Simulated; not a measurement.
## Ta_Al in Al2HgS4 (I-4), charge +2

Aim: the structure, spin and electronic states of Ta_Al in Al2HgS4 (I-4) with charge +2. The model is a cell of 56 host atoms with 1 Al taken out and 1 Ta put in.

Program: an electronic-structure code. Level of theory: plane-wave PAW DFT, PBEsol; relaxation and single points of a defect supercell at fixed charge in a uniform background. Results are calculated unless marked as measured.

### Step 1. The starting structure

The cell holds 56 atoms: 15 Al, 8 Hg, 32 S and 1 Ta. Its edges and angles: a = 12.839 Å, b = 12.839 Å, c = 12.839 Å, α = 129.2°, β = 129.2°, γ = 74.7°. It derives from Al2HgS4 (space group I-4). Nearest the centre at fractional (0.625, 0.375, 0.750): Ta36 at 0.00 Å, S54 at 2.26 Å, S39 at 2.26 Å, S14 at 2.26 Å, S41 at 2.26 Å, Al44 at 3.75 Å, Hg45 at 3.75 Å, Al9 at 3.75 Å. The cell carries charge +2.

As a file:

```xyz
56
Lattice="-5.5083 5.5083 10.2057 5.5083 -5.5083 10.2057 5.5083 5.5083 -10.2057" Properties=species:S:1:pos:R:3 pbc="T T T"
Al    2.7542    0.0000    2.5514
Al    0.0000    0.0000    5.1028
Hg    0.0000    0.0000    0.0000
S     1.2609   -1.2552    3.7011
S     1.4932    4.0094   -1.4017
S     1.4989    1.4932    1.4017
S     1.2552    1.2609    6.5045
Al    5.5083    2.7542   -2.5514
Al    2.7542    2.7542    0.0000
Hg    2.7542    2.7542   -5.1028
S     4.0151    1.4989   -1.4017
S     4.2474    6.7635   -6.5045
S     4.2531    4.2474   -3.7011
S     4.0094    4.0151    1.4017
Al    5.5083   -2.7542    7.6542
Al    2.7542   -2.7542   10.2057
Hg    2.7542   -2.7542    5.1028
S     4.0151   -4.0094    8.8039
S     4.2474    1.2552    3.7011
S     4.2531   -1.2609    6.5045
S     4.0094   -1.4932   11.6074
Al    8.2625    0.0000    2.5514
Al    5.5083    0.0000    5.1028
Hg    5.5083    0.0000    0.0000
S     6.7692   -1.2552    3.7011
S     7.0015    4.0094   -1.4017
S     7.0072    1.4932    1.4017
S     6.7635    1.2609    6.5045
Al    0.0000    2.7542    7.6542
Al   -2.7542    2.7542   10.2057
Hg   -2.7542    2.7542    5.1028
S    -1.4932    1.4989    8.8039
S    -1.2609    6.7635    3.7011
S    -1.2552    4.2474    6.5045
S    -1.4989    4.0151   11.6074
Ta    2.7542    5.5083    2.5514
Al    0.0000    5.5083    5.1028
Hg    0.0000    5.5083    0.0000
S     1.2609    4.2531    3.7011
S     1.4932    9.5177   -1.4017
S     1.4989    7.0015    1.4017
S     1.2552    6.7692    6.5045
Al    2.7542    0.0000   12.7571
Al    0.0000    0.0000   15.3085
Hg    0.0000    0.0000   10.2057
S     1.2609   -1.2552   13.9068
S     1.4932    4.0094    8.8039
S     1.4989    1.4932   11.6074
S     1.2552    1.2609   16.7102
Al    5.5083    2.7542    7.6542
Al    2.7542    2.7542   10.2057
Hg    2.7542    2.7542    5.1028
S     4.0151    1.4989    8.8039
S     4.2474    6.7635    3.7011
S     4.2531    4.2474    6.5045
S     4.0094    4.0151   11.6074
```

Known beforehand: the electronic dielectric constant, (6.12, 6.12, 5.71), and the static one, (10.48, 10.48, 9.47), computed on the host (DFPT, PBEsol).

The cell's shortest repeat is 11.0 Å.

### Step 2. Relaxing the atoms, PBEsol

The atoms start from small random displacements, which break the site symmetry. Forces are taken at one point at (¼, ¼, ¼). The cell holds 2 electrons fewer than the neutral one, with a uniform background that keeps it neutral on the whole.

File qp2.relax/input.yaml:

```yaml
crystal:
  lattice:
    - [-2.75415189, 2.75415189, 5.10282578]
    - [2.75415189, -2.75415189, 5.10282578]
    - [2.75415189, 2.75415189, -5.10282578]
  atoms:
    - { symbol: Al, position: [0.25, 0.75, 0.5] }
    - { symbol: Al, position: [0.5, 0.5, 0.0] }
    - { symbol: Hg, position: [0.0, 0.0, 0.0] }
    - { symbol: S, position: [0.13477845, 0.59156486, 0.00103587] }
    - { symbol: S, position: [0.59052899, 0.13374258, 0.99896413] }
    - { symbol: S, position: [0.40843514, 0.40947101, 0.54321359] }
    - { symbol: S, position: [0.86625742, 0.86522155, 0.45678641] }
  supercell: [2, 2, 2]
  defects: [{ substitution: { at: 35, symbol: Ta } }]
total_charge: 2
basis:
  ecutwfc: 420
  xc_grid: 2
hamiltonian:
  xc: pbesol
kpoints:
  mp_grid: { grid: [1, 1, 1], shift: [0.25, 0.25, 0.25] }
scf:
  occupations: { method: fixed }
  max_iter: 100
output:
  forces: true
  charged_corrections: { epsilon: [6.12, 6.12, 5.71], static_epsilon: [10.48, 10.48, 9.47] }
relax:
  f_tol: 0.02
  max_steps: 80
  random_displacement: { seed: 4659 }
checkpoint:
  write: "../qp2.relax.run"
  compress: false
  write_wavefunctions: true
  write_every: 100000
```

Command:

```
$ dft run input.yaml --threads 4 --pin off --max-ram 6594MiB --backend cpu --events-out ev --progress --plain --runs-dir out
```

Numbers of over 12 decimals in the logs are rounded to 6 here.

Log:

```text
[... repeated set-up lines and file paths are left out, and long positions are rounded to six places ...]
Engine: dft, aarch64-unknown-linux-gnu
Pseudopotentials: kind: paw
Pseudopotential: Al, paw, valence charge 3, recommended cutoff 420 eV (normal), Al.paw
Pseudopotential: Hg, paw, valence charge 20, recommended cutoff 420 eV (normal), Hg.paw
Pseudopotential: S, paw, valence charge 6, recommended cutoff 420 eV (normal), S.paw
Pseudopotential: Ta, paw, valence charge 13, recommended cutoff 420 eV (normal), Ta.paw
Functional definition: PBEsol
  exchange = pbesol_x
  correlation = pbesol_c
Crystal: 56 atoms, lattice volume = 1238.615 Å³
Basis set: ecut = 420 eV, 24211 PW (Γ), exchange–correlation on 180×180×180 points (8 copies of the dense FFT grid, shifted against one another)
Bands: 260, of which v1, the nominal top of the filled ones, is band 204 counted from 1 (203 counted from 0)
Symmetry: 1 space group operations
k-points: 1
Non-local potential: Al, projectors of the file, l = 0: 2, l = 1: 2, l = 2: 1
Non-local potential: Hg, projectors of the file, l = 0: 3, l = 1: 2, l = 2: 2, l = 3: 1
Non-local potential: S, projectors of the file, l = 0: 2, l = 1: 2, l = 2: 2
Non-local potential: Ta, projectors of the file, l = 0: 3, l = 1: 2, l = 2: 2, l = 3: 1
PAW form: soft (Blöchl's): semilocal exchange-correlation on the pseudo side does not see the compensation charge
PAW frozen core: Al, regenerated for the run's functional, and the local potential with it (the file was generated under x = pbe(κ = 0.804, μ = 0.219515), c = pbe(β = 0.066725))
PAW frozen core: Hg, regenerated for the run's functional, and the local potential with it (the file was generated under x = pbe(κ = 0.804, μ = 0.219515), c = pbe(β = 0.066725))
PAW frozen core: S, regenerated for the run's functional, and the local potential with it (the file was generated under x = pbe(κ = 0.804, μ = 0.219515), c = pbe(β = 0.066725))
PAW frozen core: Ta, regenerated for the run's functional, and the local potential with it (the file was generated under x = pbe(κ = 0.804, μ = 0.219515), c = pbe(β = 0.066725))
PAW one-centre angular grid: Al, 110 points (default); XC on 64 Gauss nodes
PAW one-centre angular grid: Hg, 590 points (default); XC on 64 Gauss nodes
PAW one-centre angular grid: S, 110 points (default); XC on 64 Gauss nodes
PAW one-centre angular grid: Ta, 590 points (default); XC on 64 Gauss nodes
Initial density: superposition of atomic densities (neutral atoms scaled as one to the charged cell's electrons: chi_scale 0, normalization atom), corrected by the library's trained network
Initial wavefunctions: pseudopotential atomic-orbital guess
Functional: x = pbesol(κ = 0.804, μ = 0.123457), c = pbesol(β = 0.046)
SCF iter   1: F=—  HF=-155393.183363 eV  |F-HF|=—  |Δ(HF+E_count)|=         —  Δρ=1.19e-2  dr2=3.16e0  ethr=1.77e-3  ⟨swp⟩=5.0  Hψ=817  notcnv=0  defer=54
preconditioner: auto → Resta (q_TF=auto, 2.267 Å⁻¹)  ε∞=4.8  [insulator: Δε(μ)=1.627 eV  Ē_g=9.963 eV  n_scr=250 (ndim 8)  ℏωp=19.3 eV  f_vac=0.002  ε∞_Penn≈4.8]
SCF iter   2: F=—  HF=-155392.268442 eV  |F-HF|=—  |Δ(HF+E_count)|=   9.15e-1  Δρ=2.73e-3  dr2=2.55e-1  ethr=7.76e-4  ⟨swp⟩=3.0  Hψ=412  notcnv=0  defer=54
SCF iter   3: F=—  HF=-155392.211370 eV  |F-HF|=—  |Δ(HF+E_count)|=   5.71e-2  Δρ=1.25e-3  dr2=3.01e-2  ethr=6.25e-5  ⟨swp⟩=3.0  Hψ=348  notcnv=0  defer=54
SCF iter   4: F=—  HF=-155392.210768 eV  |F-HF|=—  |Δ(HF+E_count)|=   6.03e-4  Δρ=6.29e-4  dr2=1.56e-2  ethr=7.37e-6  ⟨swp⟩=3.0  Hψ=462  notcnv=0  defer=54
SCF iter   5: F=—  HF=-155392.208455 eV  |F-HF|=—  |Δ(HF+E_count)|=   2.31e-3  Δρ=1.73e-4  dr2=6.64e-4  ethr=3.82e-6  ⟨swp⟩=3.0  Hψ=384  notcnv=0  defer=54
SCF iter   6: F=—  HF=-155392.209618 eV  |F-HF|=—  |Δ(HF+E_count)|=   1.16e-3  Δρ=5.85e-5  dr2=4.93e-5  ethr=1.63e-7  ⟨swp⟩=3.0  Hψ=429  notcnv=0  defer=54
SCF iter   7: F=-155392.209633 eV  HF=-155392.209632 eV  |F-HF|=6.07e-7  |Δ(HF+E_count)|=   1.46e-5  Δρ=1.33e-5  dr2=3.74e-6  ethr=2.45e-9  ⟨swp⟩=4.0  Hψ=840  notcnv=0
SCF 1 converged in 7 iterations: F = -155392.209633 eV  dr2 = 3.74e-6
  greatest PAW one-centre occupation: 1.000 electrons in one spin orbital (limit 2), on the Hg atom at site 16 (counted from 0), in its partial waves of l = 0
relax step   1: F+E_penalty+E_count = -155392.20963284 eV  Δ(F+E_penalty+E_count) = +0.000e0 eV  max|allowed force component| = 1.618e0 eV/Å  Δτ_max = 0.0000 Å  (7 SCF iters, dr2 threshold 1.00e-5 eV, accepted)
[... the SCF cycles and remarks between the steps are left out from here to the last step ...]
relax step   2: F+E_penalty+E_count = -155393.59604409 eV  Δ(F+E_penalty+E_count) = -1.386e0 eV  max|allowed force component| = 6.331e-1 eV/Å  Δτ_max = 0.1561 Å  (6 SCF iters, dr2 threshold 1.00e-4 eV, accepted)
relax step   3: F+E_penalty+E_count = -155393.84536224 eV  Δ(F+E_penalty+E_count) = -2.493e-1 eV  max|allowed force component| = 1.496e-1 eV/Å  Δτ_max = 0.0788 Å  (6 SCF iters, dr2 threshold 2.51e-5 eV, accepted)
relax step   4: F+E_penalty+E_count = -155393.87429265 eV  Δ(F+E_penalty+E_count) = -2.893e-2 eV  max|allowed force component| = 6.213e-2 eV/Å  Δτ_max = 0.0503 Å  (6 SCF iters, dr2 threshold 1.40e-6 eV, accepted)
relax step   5: F+E_penalty+E_count = -155393.87189571 eV  Δ(F+E_penalty+E_count) = +2.397e-3 eV  max|allowed force component| = 9.124e-2 eV/Å  Δτ_max = 0.0681 Å  (8 SCF iters, rejected (line search))
relax step   6: F+E_penalty+E_count = -155393.88099126 eV  Δ(F+E_penalty+E_count) = -6.699e-3 eV  max|allowed force component| = 2.319e-2 eV/Å  Δτ_max = 0.0340 Å  (7 SCF iters, accepted)
SCF iter   1: F=—  HF=-155393.882421 eV  |F-HF|=—  |Δ(HF+E_count)|=         —  Δρ=7.74e-4  dr2=4.74e-3  ethr=1.26e-5  ⟨swp⟩=5.0  Hψ=554  notcnv=0  defer=54
SCF iter   2: F=—  HF=-155393.881434 eV  |F-HF|=—  |Δ(HF+E_count)|=   9.87e-4  Δρ=3.91e-4  dr2=9.26e-4  ethr=1.16e-6  ⟨swp⟩=2.0  Hψ=306  notcnv=0  defer=54
SCF iter   3: F=—  HF=-155393.881327 eV  |F-HF|=—  |Δ(HF+E_count)|=   1.06e-4  Δρ=1.07e-4  dr2=2.53e-4  ethr=2.27e-7  ⟨swp⟩=2.0  Hψ=367  notcnv=0  defer=54
SCF iter   4: F=—  HF=-155393.881321 eV  |F-HF|=—  |Δ(HF+E_count)|=   5.93e-6  Δρ=3.65e-5  dr2=2.33e-5  ethr=6.19e-8  ⟨swp⟩=2.0  Hψ=376  notcnv=0  defer=51
SCF iter   5: F=—  HF=-155393.882517 eV  |F-HF|=—  |Δ(HF+E_count)|=   1.20e-3  Δρ=8.53e-6  dr2=1.15e-6  ethr=5.70e-9  ⟨swp⟩=2.0  Hψ=262  notcnv=0  defer=51
SCF iter   6: F=-155393.882517 eV  HF=-155393.882517 eV  |F-HF|=1.68e-8  |Δ(HF+E_count)|=   2.61e-7  Δρ=2.28e-6  dr2=8.82e-8  ethr=2.45e-11  ⟨swp⟩=3.0  Hψ=981  notcnv=0
SCF 7 converged in 6 iterations: F = -155393.882517 eV  dr2 = 8.82e-8
relax step   7: F+E_penalty+E_count = -155393.88251714 eV  Δ(F+E_penalty+E_count) = -1.526e-3 eV  max|allowed force component| = 3.420e-3 eV/Å  Δτ_max = 0.0224 Å  (6 SCF iters, accepted)
NSCF: frozen V_eff on 1 k-points
the band table was solved once a step of the walk had ended and its energy, with any forces and stress, was formed, with the checks that follow a solve (1152 applications of the Hamiltonian). They found nothing against the state; [...]
SCF converged after 6 iterations
Free energy (F): -155393.882517 eV
Harris-Foulkes:  -155393.882517 eV  (|F-HF|=1.68e-8)
Internal energy: -155393.882517 eV  (E = F + TS)
E sigma→0 (E₀):  -155393.882517 eV
Fermi energy:    5.080386 eV
--- Per-component energies (eV) ---
  E_band       = -4655.980100
  E_kinetic    = 8934.754634
  E_local      = -37762.921731  (includes V_loc(G=0)·N_el)
  E_nonlocal   = 1697.083341
  E_hartree    = 15919.524941
  E_xc         = -5612.125637
  E_vxc        = -5500.328383  (∫ρ·V_xc dr)
  E_paw        = -112187.361701  (= ΣΔE_a)
  E_vpaw       = -3863.631087  (= ΣTr[D̂ρ^β])
  E_aug_tail   = 0.007435  (compensation charges beyond the density's cutoff)
  E_ewald      = -26387.956118
  E_core_change = 5.112320  (= ΣΔE_core)
  E_smearing   = -0.000000  (= −TS)
  E_closure    = 0.000000  (closes the sum)
  E_deformation_potential = 24.526893  (in the stress; not in F)
  Σ components = -155393.882517   (vs F -155393.882517, Δ=0.00e0)
--- Forces (eV/Å), atoms counted from 1 ---
  atom   1  Al    -0.00014604     0.00024757     0.00206431
  atom   2  Al     0.00079578     0.00083895     0.00054760
  [... 6 atoms left out ...]
  atom   9  Al    -0.00055453     0.00098977    -0.00031439
  [... 4 atoms left out ...]
  atom  14  S      0.00246494    -0.00228844    -0.00218407
  [... 15 atoms left out ...]
  atom  30  Al     0.00023268    -0.00060322     0.00048229
  [... 5 atoms left out ...]
  atom  36  Ta    -0.00003941    -0.00107331     0.00085608
  [... 1 atom left out ...]
  atom  38  Hg    -0.00220075    -0.00080489     0.00007453
  atom  39  S     -0.00228879    -0.00289230     0.00222109
  [... 1 atom left out ...]
  atom  41  S     -0.00341947     0.00237446    -0.00198115
  [... 2 atoms left out ...]
  atom  44  Al    -0.00165206     0.00046184    -0.00003311
  atom  45  Hg     0.00245004     0.00006216     0.00015551
  [... 8 atoms left out ...]
  atom  54  S      0.00187419     0.00260667     0.00196499
  [... 2 atoms left out ...]
  max |Σ_I F_I| component: 4.50e-5 eV/Å
--- Charged-cell corrections in eV (Makov–Payne, q = +2.000 e, ε = [10.480, 10.480, 9.470]) ---
  F (periodic)     = -155393.882517  (uncorrected; the corrections below are reported, never added to it)
  E_corr1          = +0.759997  (monopole, q²α_M/2ε̄L, of the cell on which ε is isotropic)
  F Makov-Payne    = -155393.122521  (F + E_corr1; no measured alignment; for a localised charge, not one spread in a band: unchecked)
  no potential alignment in this run, which stands beside a crystal: run the host's input off dft write-host-input, and read the two finished runs by dft place-levels (neither reads a slab, a wire or a sheet, whose cell leaves a vacuum)
--- Band table (eV) ---
  k-point 0: bands = ["-108.4879", "-108.4877", "-108.4876", "-108.4875", [... 252 left out ...] "11.7559", "11.7844", "11.7992", "11.8107"]
--- Relaxed structure (7 steps of the walk, 6 accepted, 0 SCFs on fresh bases) ---
  F+E_penalty+E_count = -155393.88251714 eV   max|allowed force component| = 3.420e-3 eV/Å
  atoms:
    - { symbol: Al, position: [0.125120, 0.374766, 0.249748] }
    - { symbol: Al, position: [0.248855, 0.245477, -0.004214] }
    [... 6 atoms left out ...]
    - { symbol: Al, position: [0.242047, 0.243482, 0.489041] }
    [... 4 atoms left out ...]
    - { symbol: S, position: [0.433550, 0.429327, 0.733130] }
    [... 15 atoms left out ...]
    - { symbol: Al, position: [0.754579, 0.252375, 0.010551] }
    [... 5 atoms left out ...]
    - { symbol: Ta, position: [0.625387, 0.375004, 0.749857] }
    [... 1 atom left out ...]
    - { symbol: Hg, position: [0.477767, -0.026224, 0.469113] }
    - { symbol: S, position: [0.571084, 0.304009, 0.503737] }
    [... 1 atom left out ...]
    - { symbol: S, position: [0.696366, 0.199857, 0.766514] }
    [... 2 atoms left out ...]
    - { symbol: Al, position: [0.747907, 0.758315, 0.001549] }
    - { symbol: Hg, position: [0.504843, 0.508007, 0.030476] }
    [... 8 atoms left out ...]
    - { symbol: S, position: [0.800501, 0.566849, 0.995992] }
    [... 2 atoms left out ...]
```

Wall time 96 s (4 threads of Arm Neoverse V1, shared host); peak memory 2.2 GiB; 6.1 min of CPU time.

The steps of the relaxation:

```
step  energy less that of the first step (eV)  largest force component (eV/Å)
   1                                   0.0000                          1.6185
   2                                  -1.3864                          0.6331
   3                                  -1.6357                          0.1496
   4                                  -1.6647                          0.0621
   5                                  -1.6623                          0.0912
   6                                  -1.6714                          0.0232
   7                                  -1.6729                          0.0034
```

Relaxation step 5 was tried and not accepted.

The atoms that moved most (Å, from the sites as typed, ahead of the random displacement, the mean shift of all atoms taken out):

| atom | dx | dy | dz | length |
| --- | --- | --- | --- | --- |
| Hg45 | 0.189 | 0.150 | -0.186 | 0.304 |
| Hg52 | 0.150 | -0.189 | 0.185 | 0.304 |
| Hg38 | -0.189 | -0.149 | -0.185 | 0.304 |
| Hg17 | -0.149 | 0.188 | 0.185 | 0.303 |
| S41 | -0.008 | -0.045 | -0.084 | 0.096 |
| S14 | 0.009 | 0.046 | -0.083 | 0.095 |
| S39 | 0.046 | -0.008 | 0.083 | 0.095 |
| Al30 | 0.049 | 0.069 | -0.043 | 0.095 |

The largest force component ends at 0.0034 eV/Å, within the tolerance of 0.02 eV/Å. The energy fell by 1.67 eV, counted from the randomly displaced start.

Neighbours of Ta36 at the end:

| atom | distance (Å) |
| --- | --- |
| S39 | 2.283 |
| S41 | 2.283 |
| S14 | 2.283 |
| S54 | 2.283 |
| Al9 | 3.834 |
| Al44 | 3.834 |
| Al30 | 3.834 |
| Al37 | 3.834 |

(Continued in part 2 of 2.)

[Logs are printed without paths, hosts, clocks, repeated set-up lines and the standing remarks that a program may print on its own settings, such as how far it seeks lower states.]

[Hosts, paths, dates, database ids (printed as entryN), source tags and the programs' standing remarks are cut or masked in the printed files.]

[A defect's name tells the site on which it was built; relaxed atoms can leave that site.]

[For some hosts the program warned that the k-mesh of the response run may be too coarse for force constants and the static dielectric constant; such warnings are not shown here.]
